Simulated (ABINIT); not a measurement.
# Selenium (P3_121, 3 atoms a cell): a self-consistent loop beyond G0W0, cycle by cycle, part 2 of 3

Wanted: G0W0 and self-consistent gaps of Selenium (P3_121, 3 atoms a cell), with the cost of the cycles.

ABINIT 10.8.3; PBE and many-body steps on it, plane waves. Known limits of the many-body steps: not at the basis limit; no spin-orbit coupling; coarse k mesh.

So far. Step 4 (G0W0): The gap on the mesh goes from 1.27 eV to 1.92 eV, a correction of +0.65 eV. Step 5 (QSGW, cycle 1): Against G0W0 in ABINIT (3×3×2 mesh, 97 bands, screening to 108.8 eV, Godby-Needs plasmon pole), the gap moves by +0.057 eV.

## 6. Screening, 3×3×2 mesh, 97 bands, screening to 108.8 eV

This step: RPA screening on PBE, plane waves, norm-conserving pseudopotentials.

File run.abi:

```
acell 3*1.0 Angstrom
rprim 
  4.366199999998 0.000000000000 0.000000000000
  -2.183099999999 3.781240118002 0.000000000000
  0.000000000000 0.000000000000 4.953600000000
ntypat 1
znucl 34
natom 3
typat 1 1 1
xred 
  0.225400000000 -0.000000000000 0.333333333333
  -0.000000000000 0.225400000000 0.666666666667
  0.774600000000 0.774600000000 0.000000000000
pp_dirpath "pseudos"
pseudos "Se.upf"
ecut 48
ngkpt 3 3 2
nshiftk 1
shiftk 0 0 0
kptopt 1
chksymbreak 0
istwfk *1
occopt 1
irdwfk 1
optdriver 3
nband 97
ecuteps 4
inclvkb 2
awtr 1
symchi 1
gwcalctyp 28
mbpt_sciss 0.914 eV
nqptdm 1
qptdm 
  0 0 0
indata_prefix "in"
outdata_prefix "out"
tmpdata_prefix "tmp"
```

On the command line:

```
> OMP_NUM_THREADS=1 mpirun -n 4 abinit run.abi > log
```

Log:

```text
.Version 10.8.3 of ABINIT. v10.8.2 released Aug 2026.

 Symmetries : space group P3_1 2 1 (#152); Bravais hP (primitive hexag.)
[... echo of the input left out ...]
== DATASET  1 ==================================================================
-   mpi_nproc: 4, omp_nthreads: 1 (-1 if OMP is not activated)

--- !DatasetInfo
iteration_state: {dtset: 1, }
dimensions: {natom: 3, nkpt: 6, mband: 97, nsppol: 1, nspinor: 1, nspden: 1, mpw: 8799, }
cutoff_energies: {ecut:  48.0, pawecutdg:  -1.0, }
electrons: {nelect:   7.20000000E+01, charge:   0.00000000E+00, occopt:   1.00000000E+00, tsmear:   1.00000000E-02, }

 SCREENING: Calculation of the susceptibility and dielectric matrices

 Based on a program developped by R.W. Godby, V. Olevano, G. Onida, and L. Reining.
 Incorporated in ABINIT by V. Olevano, G.-M. Rignanese, and M. Torrent.
.Using double precision arithmetic ; gwpc =  8

[... cell and pseudopotentials left out ...]
--------------------------------------------------------------------------------

 ==== K-mesh for the wavefunctions ====
 Number of points in the irreducible wedge :     6
[... list of points left out ...]
 Together with  6 symmetry operations and time-reversal symmetry
 yields    18 points in the full Brillouin Zone.

 ==== Q-mesh for the screening function ====
 Number of points in the irreducible wedge :     6
[... list of points left out ...]
 Together with  6 symmetry operations and time-reversal symmetry
 yields    18 points in the full Brillouin Zone.

 setmesh: FFT mesh size selected  =    36x   36x   45
          total number of points  =        58320

 vcoul_init : cutoff-mode = AUXILIARY_FUNCTION
 q-points for optical limit:   1
     1)      0.000010    0.000020    0.000030

 Dielectric matrix will be calculated only for some
 selected q points provided by the user through the input variables
 nqptdm and qptdm

- screening: taking advantage of time-reversal symmetry
- Maximum band index for partially occupied states nbvw = 36
- Remaining bands to be divided among processors   nbcw = 61
- Number of bands treated by each node ~15

 rdqps: reading QP wavefunctions of the previous step
        looking for file in_QPS
 file not found, 1st iteration initialized with KS eigenelements

 screening : performing a first self-consistency
 update of the energies in W by a scissor operator
 applying a scissor operator of [eV] :   0.914

 Number of electrons calculated from density =   72.0000; Expected =   72.0000
 average of density, n =  0.130460
 r_s =    1.2231
 omega_plasma =   34.8413 [eV]

 calculating chi0 at frequencies [eV] :
  1    0.000000E+00    0.000000E+00
  2    0.000000E+00    3.484128E+01

--------------------------------------------------------------------------------
  q-point number  1        q = ( 0.000000, 0.000000, 0.000000) [r.l.u.]
--------------------------------------------------------------------------------
[... chi0 elements left out ...]
 For q-point:  0.000010 0.000020 0.000030
  dielectric constant =  11.7438
  dielectric constant without local fields =  13.2621

  Average fulfillment of the sum rule on Im[epsilon] for q-point    1 :     25.00  [%]
[... wings left out ...]
== END DATASET(S) ==============================================================
================================================================================

 -outvars: echo values of variables after computation  --------
           etotal      0.0000000000E+00
            nband          97
             nkpt           6
          spgroup         152
 [... the other variables as echoed above ...]

 Calculation completed.
```

Elapsed: 24 s, on 4 MPI ranks of Intel Xeon 6975P-C (Granite Rapids), shared host; peak memory 1.7 GiB.

This step gave:

```
ε∞ with local fields, on this mesh, along the program's q direction : 11.74
the same without local fields                                       : 13.26
plasma frequency                                                    : 34.84 eV
plane waves in the screening matrix                                 : 225
```

This screening uses the functional's bands under a rigid shift, the mean opening of the cycle before.

## 7. Screening, 3×3×2 mesh, 97 bands, screening to 108.8 eV

This step: RPA screening on PBE from quasiparticle energies and orbitals, plane waves, norm-conserving pseudopotentials.

Edit run.abi of step 6 so:

```diff
@@ -30,7 +30,11 @@
 symchi 1
+irdqps 1
 gwcalctyp 28
-mbpt_sciss 0.914 eV
-nqptdm 1
+nqptdm 5
 qptdm 
-  0 0 0
+  0.3333333333 0.0000000000 0.0000000000
+  0.3333333333 0.3333333333 0.0000000000
+  0.0000000000 0.0000000000 0.5000000000
+  0.3333333333 0.0000000000 0.5000000000
+  0.3333333333 0.3333333333 0.5000000000
 indata_prefix "in"
```

File mrgscr.stdin:

```
2
merged
q0_SCR
out_SCR
1
```

On the command line:

```
> OMP_NUM_THREADS=1 mpirun -n 4 abinit run.abi > log; mrgscr < mrgscr.stdin
```

Log:

```text
.Version 10.8.3 of ABINIT. v10.8.2 released Aug 2026.

 Symmetries : space group P3_1 2 1 (#152); Bravais hP (primitive hexag.)
[... echo of the input left out ...]
== DATASET  1 ==================================================================
-   mpi_nproc: 4, omp_nthreads: 1 (-1 if OMP is not activated)

--- !DatasetInfo
iteration_state: {dtset: 1, }
dimensions: {natom: 3, nkpt: 6, mband: 97, nsppol: 1, nspinor: 1, nspden: 1, mpw: 8799, }
cutoff_energies: {ecut:  48.0, pawecutdg:  -1.0, }
[...]
q-point number  1        q = ( 0.333333, 0.000000, 0.000000) [r.l.u.]
--------------------------------------------------------------------------------
[... chi0 elements left out ...]
  Average fulfillment of the sum rule on Im[epsilon] for q-point    2 :     28.60  [%]

--------------------------------------------------------------------------------
  q-point number  2        q = ( 0.333333, 0.333333, 0.000000) [r.l.u.]
--------------------------------------------------------------------------------
[... chi0 elements left out ...]
  Average fulfillment of the sum rule on Im[epsilon] for q-point    3 :     27.24  [%]

 [... 3 further q-points ...]
```

The job ended after 29 s (4 MPI ranks; peak memory 1.6 GiB; 1.9 min of CPU time).

This step gave:

```
plasma frequency                    : 34.84 eV
plane waves in the screening matrix : 225
```

This screening reads the quasiparticle levels of the cycle before.

## 8. QSGW, cycle 2

The corrected levels of the last cycle go back in.

This step: QSGW on PBE, plane waves, norm-conserving pseudopotentials.

Edit run.abi of step 7 so:

```diff
@@ -24,12 +24,10 @@
 irdwfk 1
-optdriver 3
+optdriver 4
 nband 97
-ecuteps 4
-inclvkb 2
-awtr 1
-symchi 1
-irdqps 1
 gwcalctyp 28
-nqptdm 5
-qptdm 
+ecutsigx 48
+symsigma 0
+nkptgw 6
+kptgw 
+  0.0000000000 0.0000000000 0.0000000000
   0.3333333333 0.0000000000 0.0000000000
@@ -39,2 +37,14 @@
   0.3333333333 0.3333333333 0.5000000000
+bdgw 
+  31 53
+  31 53
+  31 53
+  31 53
+  31 53
+  31 53
+ecuteps 4
+irdscr 1
+ppmodel 1
+irdqps 1
+rhoqpmix 0.3
 indata_prefix "in"
```

On the command line:

```
> OMP_NUM_THREADS=1 mpirun -n 4 abinit run.abi > log
```

Log:

```text
.Version 10.8.3 of ABINIT. v10.8.2 released Aug 2026.

 Symmetries : space group P3_1 2 1 (#152); Bravais hP (primitive hexag.)
[... echo of the input left out ...]
== DATASET  1 ==================================================================
-   mpi_nproc: 4, omp_nthreads: 1 (-1 if OMP is not activated)

--- !DatasetInfo
iteration_state: {dtset: 1, }
dimensions: {natom: 3, nkpt: 6, mband: 97, nsppol: 1, nspinor: 1, nspden: 1, mpw: 8799, }
cutoff_energies: {ecut:  48.0, pawecutdg:  -1.0, }
[...]
.  kptgw no:  4; Maximum DeltaE = (   0.016   0.002) for band index: 20
.  kptgw no:  5; Maximum DeltaE = (   0.045   0.011) for band index: 23
.  kptgw no:  6; Maximum DeltaE = (   0.079  -0.001) for band index: 22

== END DATASET(S) ==============================================================
================================================================================

 -outvars: echo values of variables after computation  --------
           etotal      0.0000000000E+00
            nband          97
             nkpt           6
          spgroup         152
 [... the other variables as echoed above ...]

 Calculation completed.
```

Wall time 2 min (4 MPI ranks); peak memory 2.5 GiB.

This step gave:

```
quasiparticle gap on the mesh                         : 2.051 eV
gap of the density functional on the mesh             : 1.265 eV
k of the valence top                                  : 0.3333, 0.3333, 0.5
k of the conduction bottom                            : 0, 0, 0.5
least direct quasiparticle gap on the computed points : 2.118 eV
```

Against the cycle before, the gap moves by +0.078 eV.

## 9. Screening, 3×3×2 mesh, 97 bands, screening to 108.8 eV

This step: RPA screening on PBE, plane waves, norm-conserving pseudopotentials.

File run.abi:

```
acell 3*1.0 Angstrom
rprim 
  4.366199999998 0.000000000000 0.000000000000
  -2.183099999999 3.781240118002 0.000000000000
  0.000000000000 0.000000000000 4.953600000000
ntypat 1
znucl 34
natom 3
typat 1 1 1
xred 
  0.225400000000 -0.000000000000 0.333333333333
  -0.000000000000 0.225400000000 0.666666666667
  0.774600000000 0.774600000000 0.000000000000
pp_dirpath "pseudos"
pseudos "Se.upf"
ecut 48
ngkpt 3 3 2
nshiftk 1
shiftk 0 0 0
kptopt 1
chksymbreak 0
istwfk *1
occopt 1
irdwfk 1
optdriver 3
nband 97
ecuteps 4
inclvkb 2
awtr 1
symchi 1
gwcalctyp 28
mbpt_sciss 0.986 eV
nqptdm 1
qptdm 
  0 0 0
indata_prefix "in"
outdata_prefix "out"
tmpdata_prefix "tmp"
```

Log:

```text
.Version 10.8.3 of ABINIT. v10.8.2 released Aug 2026.

 Symmetries : space group P3_1 2 1 (#152); Bravais hP (primitive hexag.)
[... echo of the input left out ...]
== DATASET  1 ==================================================================
-   mpi_nproc: 4, omp_nthreads: 1 (-1 if OMP is not activated)

--- !DatasetInfo
iteration_state: {dtset: 1, }
dimensions: {natom: 3, nkpt: 6, mband: 97, nsppol: 1, nspinor: 1, nspden: 1, mpw: 8799, }
cutoff_energies: {ecut:  48.0, pawecutdg:  -1.0, }
[...]
[... chi0 elements left out ...]
 For q-point:  0.000010 0.000020 0.000030
  dielectric constant =  11.5369
  dielectric constant without local fields =  13.0215

  Average fulfillment of the sum rule on Im[epsilon] for q-point    1 :     25.08  [%]
[... wings left out ...]
== END DATASET(S) ==============================================================
================================================================================

 -outvars: echo values of variables after computation  --------
           etotal      0.0000000000E+00
            nband          97
             nkpt           6
          spgroup         152
 [... the other variables as echoed above ...]

 Calculation completed.
```

Elapsed: 25 s, on 4 MPI ranks; peak memory 1.7 GiB.

This step gave:

```yaml
eps_infinity_with_local_fields_on_this_mesh_along_the_program_s_q_direction: 11.54
the_same_without_local_fields: 13.02
plasma_frequency: 34.84 eV
plane_waves_in_the_screening_matrix: 225
```

This screening uses the functional's bands under a rigid shift, the mean opening of the cycle before.

## 10. Screening, 3×3×2 mesh, 97 bands, screening to 108.8 eV

This step: RPA screening on PBE from quasiparticle energies and orbitals, plane waves, norm-conserving pseudopotentials.

Edit run.abi of step 9 so:

```diff
@@ -30,7 +30,11 @@
 symchi 1
+irdqps 1
 gwcalctyp 28
-mbpt_sciss 0.986 eV
-nqptdm 1
+nqptdm 5
 qptdm 
-  0 0 0
+  0.3333333333 0.0000000000 0.0000000000
+  0.3333333333 0.3333333333 0.0000000000
+  0.0000000000 0.0000000000 0.5000000000
+  0.3333333333 0.0000000000 0.5000000000
+  0.3333333333 0.3333333333 0.5000000000
 indata_prefix "in"
```

mrgscr.stdin is that of step 7.

On the command line:

```
> OMP_NUM_THREADS=1 mpirun -n 4 abinit run.abi > log; mrgscr < mrgscr.stdin
```

Log:

```text
.Version 10.8.3 of ABINIT. v10.8.2 released Aug 2026.

 Symmetries : space group P3_1 2 1 (#152); Bravais hP (primitive hexag.)
[... echo of the input left out ...]
== DATASET  1 ==================================================================
-   mpi_nproc: 4, omp_nthreads: 1 (-1 if OMP is not activated)

--- !DatasetInfo
iteration_state: {dtset: 1, }
dimensions: {natom: 3, nkpt: 6, mband: 97, nsppol: 1, nspinor: 1, nspden: 1, mpw: 8799, }
cutoff_energies: {ecut:  48.0, pawecutdg:  -1.0, }
[...]
q-point number  1        q = ( 0.333333, 0.000000, 0.000000) [r.l.u.]
--------------------------------------------------------------------------------
[... chi0 elements left out ...]
  Average fulfillment of the sum rule on Im[epsilon] for q-point    2 :     28.76  [%]

--------------------------------------------------------------------------------
  q-point number  2        q = ( 0.333333, 0.333333, 0.000000) [r.l.u.]
--------------------------------------------------------------------------------
[... chi0 elements left out ...]
  Average fulfillment of the sum rule on Im[epsilon] for q-point    3 :     27.38  [%]

 [... 3 further q-points ...]
```

Elapsed: 30 s, on 4 MPI ranks; peak memory 1.6 GiB; 2 min of CPU time.

This step gave:

| Item | Value |
| --- | --- |
| plasma frequency | 34.84 eV |
| plane waves in the screening matrix | 225 |

This screening reads the quasiparticle levels of the cycle before.

## 11. QSGW, cycle 3

This step: QSGW on PBE, plane waves, norm-conserving pseudopotentials.

Edit run.abi of step 10 so:

```diff
@@ -24,12 +24,10 @@
 irdwfk 1
-optdriver 3
+optdriver 4
 nband 97
-ecuteps 4
-inclvkb 2
-awtr 1
-symchi 1
-irdqps 1
 gwcalctyp 28
-nqptdm 5
-qptdm 
+ecutsigx 48
+symsigma 0
+nkptgw 6
+kptgw 
+  0.0000000000 0.0000000000 0.0000000000
   0.3333333333 0.0000000000 0.0000000000
@@ -39,2 +37,14 @@
   0.3333333333 0.3333333333 0.5000000000
+bdgw 
+  31 53
+  31 53
+  31 53
+  31 53
+  31 53
+  31 53
+ecuteps 4
+irdscr 1
+ppmodel 1
+irdqps 1
+rhoqpmix 0.3
 indata_prefix "in"
```

On the command line:

```
> OMP_NUM_THREADS=1 mpirun -n 4 abinit run.abi > log
```

Log:

```text
.Version 10.8.3 of ABINIT. v10.8.2 released Aug 2026.

 Symmetries : space group P3_1 2 1 (#152); Bravais hP (primitive hexag.)
[... echo of the input left out ...]
== DATASET  1 ==================================================================
-   mpi_nproc: 4, omp_nthreads: 1 (-1 if OMP is not activated)

--- !DatasetInfo
iteration_state: {dtset: 1, }
dimensions: {natom: 3, nkpt: 6, mband: 97, nsppol: 1, nspinor: 1, nspden: 1, mpw: 8799, }
cutoff_energies: {ecut:  48.0, pawecutdg:  -1.0, }
[...]
.  kptgw no:  4; Maximum DeltaE = (  -0.009  -0.002) for band index:  3
.  kptgw no:  5; Maximum DeltaE = (  -0.012  -0.000) for band index:  2
.  kptgw no:  6; Maximum DeltaE = (  -0.024   0.003) for band index:  4

== END DATASET(S) ==============================================================
================================================================================

 -outvars: echo values of variables after computation  --------
           etotal      0.0000000000E+00
            nband          97
             nkpt           6
          spgroup         152
 [... the other variables as echoed above ...]

 Calculation completed.
```

It took 2 min on 4 MPI ranks; peak memory 2.5 GiB.

Numbers from this step:

```yaml
quasiparticle_gap_on_the_mesh: 2.107 eV
gap_of_the_density_functional_on_the_mesh: 1.265 eV
k_of_the_valence_top: 0.3333, 0.3333, 0.5
k_of_the_conduction_bottom: 0, 0, 0.5
least_direct_quasiparticle_gap_on_the_computed_points: 2.14 eV
```

Against the cycle before, the gap moves by +0.056 eV.

## 12. Screening, 3×3×2 mesh, 97 bands, screening to 108.8 eV

This step: RPA screening on PBE, plane waves, norm-conserving pseudopotentials.

File run.abi:

```
acell 3*1.0 Angstrom
rprim 
  4.366199999998 0.000000000000 0.000000000000
  -2.183099999999 3.781240118002 0.000000000000
  0.000000000000 0.000000000000 4.953600000000
ntypat 1
znucl 34
natom 3
typat 1 1 1
xred 
  0.225400000000 -0.000000000000 0.333333333333
  -0.000000000000 0.225400000000 0.666666666667
  0.774600000000 0.774600000000 0.000000000000
pp_dirpath "pseudos"
pseudos "Se.upf"
ecut 48
ngkpt 3 3 2
nshiftk 1
shiftk 0 0 0
kptopt 1
chksymbreak 0
istwfk *1
occopt 1
irdwfk 1
optdriver 3
nband 97
ecuteps 4
inclvkb 2
awtr 1
symchi 1
gwcalctyp 28
mbpt_sciss 1.014 eV
nqptdm 1
qptdm 
  0 0 0
indata_prefix "in"
outdata_prefix "out"
tmpdata_prefix "tmp"
```

Log:

```text
.Version 10.8.3 of ABINIT. v10.8.2 released Aug 2026.

 Symmetries : space group P3_1 2 1 (#152); Bravais hP (primitive hexag.)
[... echo of the input left out ...]
== DATASET  1 ==================================================================
-   mpi_nproc: 4, omp_nthreads: 1 (-1 if OMP is not activated)

--- !DatasetInfo
iteration_state: {dtset: 1, }
dimensions: {natom: 3, nkpt: 6, mband: 97, nsppol: 1, nspinor: 1, nspden: 1, mpw: 8799, }
cutoff_energies: {ecut:  48.0, pawecutdg:  -1.0, }
[...]
[... chi0 elements left out ...]
 For q-point:  0.000010 0.000020 0.000030
  dielectric constant =  11.4590
  dielectric constant without local fields =  12.9309

  Average fulfillment of the sum rule on Im[epsilon] for q-point    1 :     25.11  [%]
[... wings left out ...]
== END DATASET(S) ==============================================================
================================================================================

 -outvars: echo values of variables after computation  --------
           etotal      0.0000000000E+00
            nband          97
             nkpt           6
          spgroup         152
 [... the other variables as echoed above ...]

 Calculation completed.
```

Elapsed: 24 s, on 4 MPI ranks; peak memory 1.7 GiB.

This step gave:

```
ε∞ with local fields, on this mesh, along the program's q direction : 11.46
the same without local fields                                       : 12.93
plasma frequency                                                    : 34.84 eV
plane waves in the screening matrix                                 : 225
```

This screening uses the functional's bands under a rigid shift, the mean opening of the cycle before.

## 13. Screening, 3×3×2 mesh, 97 bands, screening to 108.8 eV

This step: RPA screening on PBE from quasiparticle energies and orbitals, plane waves, norm-conserving pseudopotentials.

Edit run.abi of step 12 so:

```diff
@@ -30,7 +30,11 @@
 symchi 1
+irdqps 1
 gwcalctyp 28
-mbpt_sciss 1.014 eV
-nqptdm 1
+nqptdm 5
 qptdm 
-  0 0 0
+  0.3333333333 0.0000000000 0.0000000000
+  0.3333333333 0.3333333333 0.0000000000
+  0.0000000000 0.0000000000 0.5000000000
+  0.3333333333 0.0000000000 0.5000000000
+  0.3333333333 0.3333333333 0.5000000000
 indata_prefix "in"
```

mrgscr.stdin is that of step 10.

On the command line:

```
> OMP_NUM_THREADS=1 mpirun -n 4 abinit run.abi > log; mrgscr < mrgscr.stdin
```

Log:

```text
.Version 10.8.3 of ABINIT. v10.8.2 released Aug 2026.

 Symmetries : space group P3_1 2 1 (#152); Bravais hP (primitive hexag.)
[... echo of the input left out ...]
== DATASET  1 ==================================================================
-   mpi_nproc: 4, omp_nthreads: 1 (-1 if OMP is not activated)

--- !DatasetInfo
iteration_state: {dtset: 1, }
dimensions: {natom: 3, nkpt: 6, mband: 97, nsppol: 1, nspinor: 1, nspden: 1, mpw: 8799, }
cutoff_energies: {ecut:  48.0, pawecutdg:  -1.0, }
[...]
q-point number  1        q = ( 0.333333, 0.000000, 0.000000) [r.l.u.]
--------------------------------------------------------------------------------
[... chi0 elements left out ...]
  Average fulfillment of the sum rule on Im[epsilon] for q-point    2 :     28.77  [%]

--------------------------------------------------------------------------------
  q-point number  2        q = ( 0.333333, 0.333333, 0.000000) [r.l.u.]
--------------------------------------------------------------------------------
[... chi0 elements left out ...]
  Average fulfillment of the sum rule on Im[epsilon] for q-point    3 :     27.38  [%]

 [... 3 further q-points ...]
```

Wall time 29 s (4 MPI ranks); peak memory 1.6 GiB; 1.9 min of CPU time.

This step gave:

| Property | Result |
| --- | --- |
| plasma frequency | 34.84 eV |
| plane waves in the screening matrix | 225 |

This screening reads the quasiparticle levels of the cycle before.

(Part 2 of 3 ends here.)

[Paths, hosts, dates, memory and timing lines, banners, echoed tables and standing remarks are left out of the program output.]

[Logs are printed without paths, hosts, clocks, repeated set-up lines and the standing remarks that a program may print on its own settings, such as how far it seeks lower states.]

[Runs of the session that timed out or met a known fault of the program may be left out.]

[Hosts, paths, dates, database ids (printed as entryN), source tags and the programs' standing remarks are cut or masked in the printed files.]

[G0W0 gaps are taken among the corrected bands and points alone; a level outside them can change the order at an edge.]

[Where the unnamed code stands beside ABINIT at settings called matched, ABINIT's density can come from a denser mesh and the files from another edition; pairs whose starting gaps differed by over 0.03 eV were left out, so agreement reads better than it is.]
